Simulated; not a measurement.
# Y (P6_3/mmc, 2 atoms in the cell): optical mode 2 B1g against strain, fitted and tested on a withheld row

System: Y (P6_3/mmc, 2 atoms in the cell), 2 Y in the cell. From the study “Y (P6_3/mmc, 2 atoms in the cell) under biaxial strain in the (0001) plane, that of a and b”.

Method: DFT PBEsol, scalar-relativistic, plane waves, PAW; PAW set soft_1. Settings shared by all rows: cutoff 420 eV, 15×15×8 k-mesh. These are harmonic frequencies at zero temperature: anharmonic shifts, linewidths and thermal expansion are left out. The PAW files were made for PBE; the program adapts parts of them to the functional of the run, but their partial waves stay those of PBE, an approximation that was not tested in this session. Only the zone centre was solved, so an instability at another wavevector cannot show here.

Optical modes are counted from below at rest and tracked from member to member by their patterns, and modes that stay within 0.3 cm⁻¹ of each other stand once; labels, where given, are those at rest; the edges not held and the atoms are relaxed in each cell; all runs use 15×15×8 k points and Methfessel-Paxton smearing of 0.2 eV.

The table, with one value held back:

| strain (%) | optical mode 2 B1g (cm⁻¹) |
| --- | --- |
| -4 | 130.98 |
| -3 | 136.53 |
| -2 | 142.77 |
| -1 | ? |
| 0 | 154.24 |
| 1 | 158.59 |
| 2 | 161.78 |
| 3 | 164.12 |
| 4 | 165.85 |

**Question.** Choose a law, fit it, and give the withheld optical mode 2 B1g (strain = -1 %).

**Law.** A mode that keeps its pattern shifts smoothly with strain, linearly at first; a cubic holds the slope and its change. In symbols, ω = c0 + c1 x + c2 x² + c3 x³, x in %, with optical mode 2 B1g in cm⁻¹.

**Fit.** Least squares on 8 rows gives c0 = 153.866, c1 = 4.9185, c2 = -0.35509 and c3 = -0.035137.

| strain (%) | computed | fit | computed − fit |
| --- | --- | --- | --- |
| -4 | 130.98 | 130.759 | 0.221 |
| -3 | 136.53 | 136.863 | -0.333 |
| -2 | 142.77 | 142.890 | -0.120 |
| 0 | 154.24 | 153.866 | 0.374 |
| 1 | 158.59 | 158.394 | 0.196 |
| 2 | 161.78 | 162.002 | -0.222 |
| 3 | 164.12 | 164.477 | -0.357 |
| 4 | 165.85 | 165.610 | 0.240 |

At zero strain the mode shifts by 4.92 cm⁻¹, or 3.2 %, for each percent of strain.

**Prediction.** At strain = -1 % the law predicts 148.628 cm⁻¹. The computed value is 148.93 cm⁻¹, 0.302 above the prediction (0.2 % of it). The row lies between fitted rows, so this is an interpolation. The miss is about equal to the rms residual of the fit, 0.271.

Measured cost of this study's runs, whether or not they are used above (PBEsol, Y, 2 atoms, k-mesh 15×15×8, cutoff 420 eV), all on 4 threads of Intel Xeon at 2.50GHz (Skylake/Cascade Lake), shared host:

| run | runs | wall time |
| --- | --- | --- |
| cell relaxation | 10 | 19 to 26 s each |
| DFPT phonons | 9 | 57 to 74 s each |

[Hosts, paths, dates, database ids (printed as entryN), source tags and the programs' standing remarks are cut or masked in the printed files.]
